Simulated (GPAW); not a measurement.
An input for GPAW 26.7.0 (SnS):

```python
import json
import numpy as np
from gpaw.mpi import world
from ase import Atoms
from gpaw import GPAW, PW, FermiDirac

atoms = Atoms(['Sn', 'Sn', 'S', 'S'],
    cell=[[3.9870000000, 0.0000000000, 0.0000000000],
      [0.0000000000, 4.3340000000, 0.0000000000],
      [0.0000000000, 0.0000000000, 13.9000000000]],
    scaled_positions=[[0.2500000000, 0.3802000000, 0.3947683453],
      [0.7500000000, 0.8802000000, 0.6052316547],
      [0.2500000000, 0.4793000000, 0.5812201439],
      [0.7500000000, 0.9793000000, 0.4187798561]],
    pbc=(True, True, False))
calc = GPAW(mode=PW(450),
    xc='PBE',
    kpts={'size': (8, 8, 1), 'gamma': True},
    occupations=FermiDirac(0.001),
    nbands=-8,
    convergence={'density': 1e-6, 'bands': -3},
    maxiter=100,
    txt='gs.txt')
atoms.calc = calc
res = {'energy': atoms.get_potential_energy(), 'forces': atoms.get_forces(), 'stress': atoms.get_stress()}
kpts = calc.get_ibz_k_points()
res['kpts'] = kpts
res['eigenvalues'] = [calc.get_eigenvalues(kpt=k) for k in range(len(kpts))]
res['n_electrons'] = calc.get_number_of_electrons()
calc.write('gs.gpw')

if world.rank == 0:
    with open('result.json', 'w') as f:
        json.dump(res, f, default=lambda x: x.tolist())
```

```sh
mpirun -n 4 gpaw python run.py
```

**Question.** Estimate wall time and host memory on 4 MPI ranks of Arm Neoverse V1, shared host.

It took 28 s; on shared hardware allow 14 s to 56 s. Peak host memory was 0.99 GiB.

[Paths, hosts, dates, memory and timing lines, banners, echoed tables and standing remarks are left out of the program output.]

[Logs are printed without paths, hosts, clocks, repeated set-up lines and the standing remarks that a program may print on its own settings, such as how far it seeks lower states.]

[Runs of the session that timed out or met a known fault of the program may be left out.]

[Hosts, paths, dates, database ids (printed as entryN), source tags and the programs' standing remarks are cut or masked in the printed files.]
